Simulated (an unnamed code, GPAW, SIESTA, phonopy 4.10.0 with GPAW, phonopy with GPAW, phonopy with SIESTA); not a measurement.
# SnSe2 (P-3m1): modes at Γ in several programs

Aim: the zone-centre modes of SnSe2 (P-3m1) from the forces on displaced atoms, in more than one program.

Method: DFT LDA, scalar-relativistic, plane waves, GPAW PAW setups (first level), in GPAW 26.7.0.

## Step 1: Set-up

The structure is trigonal, space group P-3m1 (No. 164). The conventional cell has a = 3.811 Å, b = 3.811 Å, c = 6.136 Å, α = 90.00°, β = 90.00°, γ = 120.00°. Sn has 6 Se at 2.68 Å nearest. Nearest to Se lie 3 Sn at 2.68 Å. Farther neighbours and most contacts between anions are not listed.

## Step 2: A probe with smearing

A cheap run with smearing and empty bands tells whether the crystal has a gap, which sets the smearing width and the k meshes later on.

This step: DFT LDA, scalar-relativistic, plane waves, PAW (unnamed code).

Input file input.yaml:

```yaml
crystal:
  lattice:
    - [3.811, 0.0, 0.0]
    - [-1.9055, 3.3004228138, 0.0]
    - [0.0, 0.0, 6.136]
  atoms:
    - { symbol: Sn, position: [0.0, 0.0, 0.0] }
    - { symbol: Se, position: [0.3333333333, 0.6666666667, 0.249] }
    - { symbol: Se, position: [0.6666666667, 0.3333333333, 0.751] }
kpoints:
  mp_grid: { grid: [6, 6, 4] }
hamiltonian:
  xc: lda
scf:
  occupations: { method: gaussian, width: 0.1 }
output:
  forces: true
  stress: true
  eigenvalues: true
```

Run with:

```sh
> dft run input.yaml --threads 4 --pin off --max-ram 9216MiB --backend cpu --events-out ev --progress --plain --runs-dir out
```

Numbers of over 12 decimals in the logs are rounded to 6 here.

Output:

```text
Engine: dft, x86_64-unknown-linux-gnu
Pseudopotentials: kind: paw
Pseudopotential: Sn, paw, valence charge 14, recommended cutoff 420 eV (normal), Sn.paw
Pseudopotential: Se, paw, valence charge 16, recommended cutoff 420 eV (normal), Se.paw
Functional definition: SPW92
  exchange = slater_x
  correlation = pw_c
Crystal: 3 atoms, lattice volume = 77.178 Å³
Basis set: ecut = 420 eV, 1485 PW (Γ)
Bands: 28, of which v1, the nominal top of the filled ones, is band 23 counted from 1 (22 counted from 0)
Symmetry: 12 space group operations
Space group: P-3m1 (ITA 164), of the structure as read, at distance tolerance 4.3e-5 Å
k-points: 24 of 144
Non-local potential: Sn, projectors of the file, l = 0: 2, l = 1: 2, l = 2: 2, l = 3: 2
Non-local potential: Se, projectors of the file, l = 0: 2, l = 1: 2, l = 2: 3, l = 3: 1
PAW form: soft (Blöchl's): semilocal exchange-correlation on the pseudo side does not see the compensation charge
[...]
E_smearing   = -0.000000  (= −TS)
  E_closure    = -0.000000  (closes the sum)
  Σ components = -16646.981879   (vs F -16646.981879, Δ=0.00e0)
--- Forces (eV/Å), atoms counted from 1 ---
  atom   1  Sn     0.00000000     0.00000000     0.00000000
  atom   2  Se     0.00000000     0.00000000     0.46930745
  atom   3  Se    -0.00000000    -0.00000000    -0.46930745
  max |Σ_I F_I| component: 4.20e-30 eV/Å
--- Stress (GPa, compression-positive) ---
        0.321601       0.000000      -0.000000
        0.000000       0.321601       0.000000
       -0.000000       0.000000       1.837909
  P = ⅓ Tr σ = 0.8270 GPa (8.270 kbar)
--- Band table (eV; the first three rows and the last of 24) ---
  k-point 0: bands = [... 19 lower, 7.1150, 7.4414, 7.4414, 7.8140, 8.6921, 10.6174, 12.3613, 12.3613, ... 1 higher]
  k-point 1: bands = [... 19 lower, 7.0625, 7.0625, 7.5263, 7.5263, 9.6107, 10.6195, 12.2210, 12.2210, ... 1 higher]
  k-point 2: bands = [... 19 lower, 7.0247, 7.0247, 7.5977, 7.5977, 10.1354, 10.5728, 12.0880, 12.0880, ... 1 higher]
  k-point 23: bands = [... 19 lower, 3.5750, 4.0650, 7.4556, 7.4556, 10.2645, 12.4230, 12.4230, 13.9206, ... 1 higher]
[key lines of the parts left out:]
SCF converged after 7 iterations
Free energy (F): -16646.981879 eV
Fermi energy:    8.149337 eV
```

Elapsed: 1.7 s, on 4 threads of Intel Xeon Platinum 8488C (Sapphire Rapids), shared host; peak memory 0.44 GiB; 3.1 s of CPU time.

Numbers from this step:

- pressure: 0.8270 GPa
- volume per atom: 25.73 Å³
- gap on the k-mesh: 0.6880 eV

A gap of 0.69 eV opens on this mesh, so the crystal is taken as an insulator; the start stands at 0.83 GPa.

## Step 3: Relaxing the cell, GPAW LDA

A level has its own equilibrium cell, which is sought here; levels that aren't relaxed below take the first one's cell. Plane waves don't move with the atoms and converge with the cutoff; the PAW setups add fixed atomic parts.

This step: DFT LDA, scalar-relativistic, plane waves, GPAW PAW setups (GPAW 26.7.0).

Input file relax.py:

```python
import os
import numpy as np
from ase.io import read, write
from gpaw import GPAW, PW, FermiDirac
from ase.constraints import FixSymmetry
from ase.optimize import BFGS
from ase.filters import FrechetCellFilter

def calculator(label):
    return GPAW(mode=PW(650), xc='LDA', kpts={'size': (9, 9, 4), 'gamma': True}, occupations=FermiDirac(0.01),
                convergence={'forces': 1e-4, 'density': 1e-7}, maxiter=200, txt=label + '.txt')

atoms = read('POSCAR')
atoms.set_constraint(FixSymmetry(atoms, symprec=1e-3))
atoms.calc = calculator('relax')
opt = BFGS(FrechetCellFilter(atoms), trajectory='relax.traj')
if not opt.run(fmax=0.002, steps=80):
    raise RuntimeError('relaxation not converged')
print('cell', atoms.cell.cellpar().round(4), 'volume per atom', round(atoms.get_volume() / len(atoms), 4))
```

Input file POSCAR:

```
Sn Se
 1.0000000000000000
     3.8109999999999999    0.0000000000000000    0.0000000000000000
    -1.9055000000000000    3.3004228138000000    0.0000000000000000
     0.0000000000000000    0.0000000000000000    6.1360000000000001
 Sn  Se 
   1   2
Direct
  0.0000000000000000  0.0000000000000000  0.0000000000000000
  0.3333333333000000  0.6666666667000000  0.2490000000000000
  0.6666666667000000  0.3333333333000000  0.7510000000000000
```

Run with:

```sh
> mpirun -n 4 gpaw python relax.py
```

Output:

```text
[clock times left out]
Step          Energy          fmax
BFGS:    0      -14.006525        0.452621
BFGS:    1      -14.012775        0.368745
BFGS:    2      -14.024966        0.163528
BFGS:    3      -14.026125        0.155934
BFGS:    4      -14.031435        0.175072
BFGS:    5      -14.032238        0.129017
[...]
BFGS:   11      -14.041573        0.046632
BFGS:   12      -14.041756        0.006295
BFGS:   13      -14.041761        0.000478
cell [  3.7963   3.7963   5.8858  90.      90.     120.    ] volume per atom 24.4873
cell [  3.7963   3.7963   5.8858  90.      90.     120.    ] volume per atom 24.4873
cell [  3.7963   3.7963   5.8858  90.      90.     120.    ] volume per atom 24.4873
cell [  3.7963   3.7963   5.8858  90.      90.     120.    ] volume per atom 24.4873
```

Relaxation path:

```tsv
step	energy less that of the first step (eV)	largest force (eV/Å)	volume (Å³)
1	0.0000	0.4526	77.18
2	-0.0062	0.3683	77.28
3	-0.0184	0.0453	77.50
4	-0.0196	0.0246	77.35
5	-0.0249	0.0277	75.98
6	-0.0257	0.0047	75.57
7	-0.0262	0.0407	75.32
8	-0.0269	0.0706	75.07
9	-0.0287	0.1170	74.49
10	-0.0313	0.1382	73.75
11	-0.0338	0.1040	73.27
12	-0.0350	0.0393	73.33
13	-0.0352	0.0049	73.45
14	-0.0352	0.0000	73.46
```

```tsv
conventional cell, symmetrised	before	after	change
a (Å)	3.811	3.796	-0.4 %
b (Å)	3.811	3.796	-0.4 %
c (Å)	6.136	5.886	-4.1 %
volume (Å³/atom)	25.73	24.49	-4.8 %
```

The atoms that moved most (Å, as changes of fractional coordinates times the final cell):

```tsv
atom	dx	dy	dz	length
Se2	0.000	0.000	0.110	0.110
Se3	0.000	0.000	-0.110	0.110
```

Final coordinates:

```cif
data_structure
_symmetry_space_group_name_H-M 'P 1'
_symmetry_Int_Tables_number 1
_cell_length_a 3.7963
_cell_length_b 3.7963
_cell_length_c 5.8858
_cell_angle_alpha 90.000
_cell_angle_beta 90.000
_cell_angle_gamma 120.000
_cell_volume 73.46
loop_
_atom_site_label
_atom_site_type_symbol
_atom_site_fract_x
_atom_site_fract_y
_atom_site_fract_z
_atom_site_occupancy
Sn1 Sn 0.00000 0.00000 0.00000 1
Se2 Se 0.33333 0.66667 0.26770 1
Se3 Se 0.66667 0.33333 0.73230 1
```

Numbers from this step:

| Item | Value |
| --- | --- |
| volume per atom | 24.49 Å³ |

The cutoff is raised for this step, since the stress converges more slowly than the forces and a low one would shrink the cell.

## Step 4: Forces on displaced atoms, GPAW LDA (own cell)

At the zone centre all cells move alike, so single atoms of the unit cell are moved, by 0.02 Å along the few directions that symmetry leaves unlike.

Input file forces.py:

```python
import os
import numpy as np
from ase.io import read, write
from gpaw import GPAW, PW, FermiDirac
from glob import glob
from ase.parallel import parprint, world

def calculator(label):
    return GPAW(mode=PW(600), xc='LDA', kpts={'size': (9, 9, 4), 'gamma': True}, occupations=FermiDirac(0.01),
                convergence={'forces': 1e-4, 'density': 1e-7}, maxiter=200, txt=label + '.txt')

forces = []
for name in sorted(glob('POSCAR-*')):
    atoms = read(name, format='vasp')
    atoms.calc = calculator(name.replace('POSCAR', 'disp'))
    forces.append(atoms.get_forces())
    parprint(name, 'energy', round(atoms.get_potential_energy(), 6), 'eV  largest force', round(float(abs(forces[-1]).max()), 5), 'eV/A', flush=True)
if world.rank == 0:
    np.save('forces.npy', np.array(forces))
```

Input file POSCAR:

```
Sn Se
 1.0000000000000000
     3.7963095186898674    0.0000000000000000    0.0000000000000000
    -1.8981547843449336    3.2877004693803435    0.0000000000000000
     0.0000000000000000    0.0000000000000000    5.8858279000000007
 Sn  Se 
   1   2
Direct
  0.0000000000000000  0.0000000000000000  0.0000000000000000
  0.3333333333333334  0.6666666666666667  0.2677029000000000
  0.6666666666666666  0.3333333333333334  0.7322971000000000
```

Input file displace.py:

```python
import phonopy
from phonopy.interface.calculator import read_crystal_structure, write_supercells_with_displacements

cell, info = read_crystal_structure('POSCAR', interface_mode='vasp')
ph = phonopy.Phonopy(cell, supercell_matrix=[1, 1, 1], primitive_matrix='P')
ph.generate_displacements(distance=0.02)
write_supercells_with_displacements('vasp', ph.supercell, ph.supercells_with_displacements)
ph.save('phonopy_disp.yaml')
print(len(ph.supercells_with_displacements), 'displaced supercells of', len(ph.supercell), 'atoms')
```

Run with:

```sh
> python displace.py
> mpirun -n 4 gpaw python forces.py
```

Output:

```text
POSCAR-001 energy -14.038981 eV  largest force 0.24712 eV/A
POSCAR-002 energy -14.039975 eV  largest force 0.13962 eV/A
POSCAR-003 energy -14.039938 eV  largest force 0.14418 eV/A
```

Numbers from this step:

| Quantity | Value |
| --- | --- |
| net force left over, by displaced cell | 0, 0, 0 eV/Å |

The largest force components lie between 0.14 and 0.25 eV/Å.

## Step 5: From forces to phonons, GPAW LDA (own cell)

Forces over shifts give the constants, symmetry fills in the rest, and the drift of the forces is removed so that the acoustic modes vanish at Γ.

Input file phonons.py:

```python
import numpy as np
import phonopy

ph = phonopy.load('phonopy_disp.yaml', produce_fc=False, is_nac=False)
f = np.load('forces.npy')
ph.forces = f - f.mean(axis=1, keepdims=True)
ph.produce_force_constants()
ph.symmetrize_force_constants()
ph.run_qpoints([[0, 0, 0]])
print('THz', np.round(ph.qpoints.frequencies[0], 3))
ph.set_irreps([0, 0, 0], degeneracy_tolerance=0.05)
ph.show_irreps()
```

Run with:

```sh
> python phonons.py
```

Output:

```text
THz [-0.    -0.     0.     3.837  3.837  4.353  4.353  5.432  7.282]

-------------------------------
  Irreducible representations
-------------------------------
q-point: [0. 0. 0.]
Point group: -3m
Point group at q-point: -3m

Original rotation matrices:

     1         2         3         4         5         6
 --------  --------  --------  --------  --------  --------
  1  0  0  -1  0  0   0 -1  0   0  1  0  -1  1  0   1 -1  0
  0  1  0   0 -1  0   1 -1  0  -1  1  0  -1  0  0   1  0  0
  0  0  1   0  0 -1   0  0  1   0  0 -1   0  0  1   0  0 -1

     7         8         9        10        11        12
 --------  --------  --------  --------  --------  --------
  0  1  0   0 -1  0   1 -1  0  -1  1  0  -1  0  0   1  0  0
  1  0  0  -1  0  0   0 -1  0   0  1  0  -1  1  0   1 -1  0
  0  0 -1   0  0  1   0  0 -1   0  0  1   0  0 -1   0  0  1

Transformation matrix:

 1.000  0.000  0.000
 0.000  1.000  0.000
 0.000  0.000  1.000

Rotation matrices after transformation matrix:

     E         i        C3        S6        C3        S6
 --------  --------  --------  --------  --------  --------
  1  0  0  -1  0  0   0 -1  0   0  1  0  -1  1  0   1 -1  0
  0  1  0   0 -1  0   1 -1  0  -1  1  0  -1  0  0   1  0  0
  0  0  1   0  0 -1   0  0  1   0  0 -1   0  0  1   0  0 -1

    C2'       sgd       C2'       sgd       C2'       sgd
 --------  --------  --------  --------  --------  --------
  0  1  0   0 -1  0   1 -1  0  -1  1  0  -1  0  0   1  0  0
  1  0  0  -1  0  0   0 -1  0   0  1  0  -1  1  0   1 -1  0
  0  0 -1   0  0  1   0  0 -1   0  0  1   0  0 -1   0  0  1

Character table:

  1 (  -0.000): Not found. Try adjusting tolerance value in IRREPS.
    ( 3,   0.0) ( 3, 180.0) ( 0,   0.0) ( 0,   0.0) ( 0,   0.0) ( 0,   0.0)
    ( 1, 180.0) ( 1,   0.0) ( 1, 180.0) ( 1,   0.0) ( 1, 180.0) ( 1,   0.0)

  4 (   3.837): Eg
    ( 2,   0.0) ( 2,   0.0) ( 1, 180.0) ( 1, 180.0) ( 1, 180.0) ( 1, 180.0)
    ( 0,   0.0) ( 0,   0.0) ( 0,   0.0) ( 0,   0.0) ( 0,   0.0) ( 0,   0.0)

  6 (   4.353): Eu
    ( 2,   0.0) ( 2, 180.0) ( 1, 180.0) ( 1,   0.0) ( 1, 180.0) ( 1,   0.0)
    ( 0,   0.0) ( 0,   0.0) ( 0,   0.0) ( 0,   0.0) ( 0,   0.0) ( 0,   0.0)

  8 (   5.432): A1g
    ( 1,   0.0) ( 1,   0.0) ( 1,   0.0) ( 1,   0.0) ( 1,   0.0) ( 1,   0.0)
    ( 1,   0.0) ( 1,   0.0) ( 1,   0.0) ( 1,   0.0) ( 1,   0.0) ( 1,   0.0)

  9 (   7.282): A2u
    ( 1,   0.0) ( 1, 180.0) ( 1,   0.0) ( 1, 180.0) ( 1,   0.0) ( 1, 180.0)
    ( 1, 180.0) ( 1,   0.0) ( 1, 180.0) ( 1,   0.0) ( 1, 180.0) ( 1,   0.0)
```

Worked out from the results:

| Quantity | Value |
| --- | --- |
| highest optical zone-centre mode (no LO-TO term) | 242.9 cm⁻¹ |
| lowest optical zone-centre mode | 128.0 cm⁻¹ |

No LO-TO term; unit eigenvectors of the mass-weighted matrix. The modes at Γ (shares of kinetic energy by element, %):

```tsv
mode	frequency (cm⁻¹)	Sn %	Se %
1	0.0	43	57
2	0.0	43	57
3	0.0	43	57
4	128.0	0	100
5	128.0	0	100
6	145.2	57	43
7	145.2	57	43
8	181.2	0	100
9	242.9	57	43
```

Displacements in mode 4 (128.0 cm⁻¹), the largest set to 1:
```
Sn1  0.00  0.00  0.00
Se2 -0.40 -1.00  0.00
Se3  0.40  1.00  0.00
```

Displacements in mode 6 (145.2 cm⁻¹), the largest set to 1:
```
Sn1  0.00  1.00  0.00
Se2  0.00 -0.75  0.00
Se3  0.00 -0.75  0.00
```

The lowest optical mode at Γ lies at 128 cm⁻¹.

## Step 6: The level's own cell, SIESTA LDA DZP

A level has its own equilibrium cell, which is sought here; levels that aren't relaxed below take the first one's cell. Strictly confined atomic orbitals (DZP) keep the basis small; forces then carry an error of the basis and a ripple from the real-space grid.

This step: DFT LDA, numerical atomic orbitals (DZP), PseudoDojo norm-conserving pseudopotentials converted to PSML (SIESTA 5.4.2).

Input file relax.py:

```python
import os
import numpy as np
from ase.io import read, write
from ase.units import Rydberg
from ase.calculators.siesta import Siesta
from ase.calculators.siesta.parameters import Species
from ase.constraints import FixSymmetry
from ase.optimize import BFGS
from ase.filters import FrechetCellFilter

def calculator(label):
    return Siesta(label='siesta', directory=label, command='mpirun -n 4 siesta < PREFIX.fdf > PREFIX.out', xc='PW92', basis_set='DZP',
                  energy_shift=0.005 * Rydberg, mesh_cutoff=800 * Rydberg, spin='non-polarized', pseudo_path=os.path.abspath('pseudo'), symlink_pseudos=True,
                  species=[Species(symbol=e, basis_set='DZP', pseudopotential=e + '.psml') for e in ['Sn', 'Se']],
                  fdf_arguments={'kgrid.MonkhorstPack': ['9 0 0 0.0', '0 9 0 0.0', '0 0 4 0.0'], 'SCF.DM.Tolerance': 1e-6, 'MaxSCFIterations': 200, 'SCF.MustConverge': True,
                                 'ElectronicTemperature': '0.01 eV', 'SCF.Mixer.Weight': 0.2, 'SCF.Mixer.History': 8, 'Diag.ParallelOverK': True,
                                 'Grid.CellSampling': ['0.5 0.5 0.0', '0.5 0.0 0.5', '0.0 0.5 0.5']})

atoms = read('POSCAR')
atoms.set_constraint(FixSymmetry(atoms, symprec=1e-3))
atoms.calc = calculator('relax')
opt = BFGS(FrechetCellFilter(atoms), trajectory='relax.traj')
if not opt.run(fmax=0.002, steps=80):
    raise RuntimeError('relaxation not converged')
print('cell', atoms.cell.cellpar().round(4), 'volume per atom', round(atoms.get_volume() / len(atoms), 4))
```

POSCAR is that of step 4.

Run with:

```sh
> python relax.py
```

Output:

```text
[clock times left out]
Step          Energy          fmax
BFGS:    0    -8731.831296        0.591375
BFGS:    1    -8731.851149        0.436558
BFGS:    2    -8731.875724        0.104963
BFGS:    3    -8731.876191        0.080472
BFGS:    4    -8731.876795        0.104157
BFGS:    5    -8731.877602        0.105199
[...]
BFGS:   18    -8731.881541        0.021392
BFGS:   19    -8731.881610        0.011505
BFGS:   20    -8731.881625        0.001362
cell [  3.8877   3.8877   5.6727  90.      90.     120.    ] volume per atom 24.7507
```

Relaxation path:

```tsv
step	energy less that of the first step (eV)	largest force (eV/Å)	volume (Å³)
1	0.0000	0.5541	73.46
2	-0.0199	0.3934	74.07
3	-0.0444	0.0054	75.79
4	-0.0449	0.0326	75.98
5	-0.0455	0.0490	76.21
6	-0.0463	0.0435	76.46
7	-0.0469	0.0106	76.58
8	-0.0471	0.0180	76.53
9	-0.0471	0.0312	76.45
10	-0.0472	0.0405	76.35
11	-0.0475	0.0569	76.08
12	-0.0479	0.0655	75.74
13	-0.0489	0.0635	74.94
14	-0.0494	0.0447	74.58
15	-0.0498	0.0166	74.79
16	-0.0499	0.0076	74.82
17	-0.0498	0.0509	74.61
18	-0.0501	0.0055	74.70
19	-0.0502	0.0081	74.53
20	-0.0503	0.0057	74.38
21	-0.0503	0.0014	74.25
```

```tsv
conventional cell, symmetrised	before	after	change
a (Å)	3.796	3.888	+2.4 %
b (Å)	3.796	3.888	+2.4 %
c (Å)	5.886	5.673	-3.6 %
volume (Å³/atom)	24.49	24.75	+1.1 %
```

The atoms that moved most (Å, as changes of fractional coordinates times the final cell):

```tsv
atom	dx	dy	dz	length
Se3	0.000	0.000	-0.087	0.087
Se2	0.000	0.000	0.087	0.087
```

The relaxed structure:

```
Sn Se
1.0
     3.88772    0.00000    0.00000
    -1.94386    3.36687    0.00000
     0.00000    0.00000    5.67266
Sn Se
1 2
Cartesian
  0.0000 0.0000 0.0000
  0.0000 2.2446 1.6053
  1.9439 1.1223 4.0674
```

Worked out from the results:

- volume per atom: 24.75 Å³

Its volume is 1.1 % above that of the first level.

[end of part 1 of 2]

[Host names and launcher messages were left out of these logs when they were recorded.]

[Logs are printed without paths, hosts, clocks, repeated set-up lines and the standing remarks that a program may print on its own settings, such as how far it seeks lower states.]

[Hosts, paths, dates, database ids (printed as entryN), source tags and the programs' standing remarks are cut or masked in the printed files.]
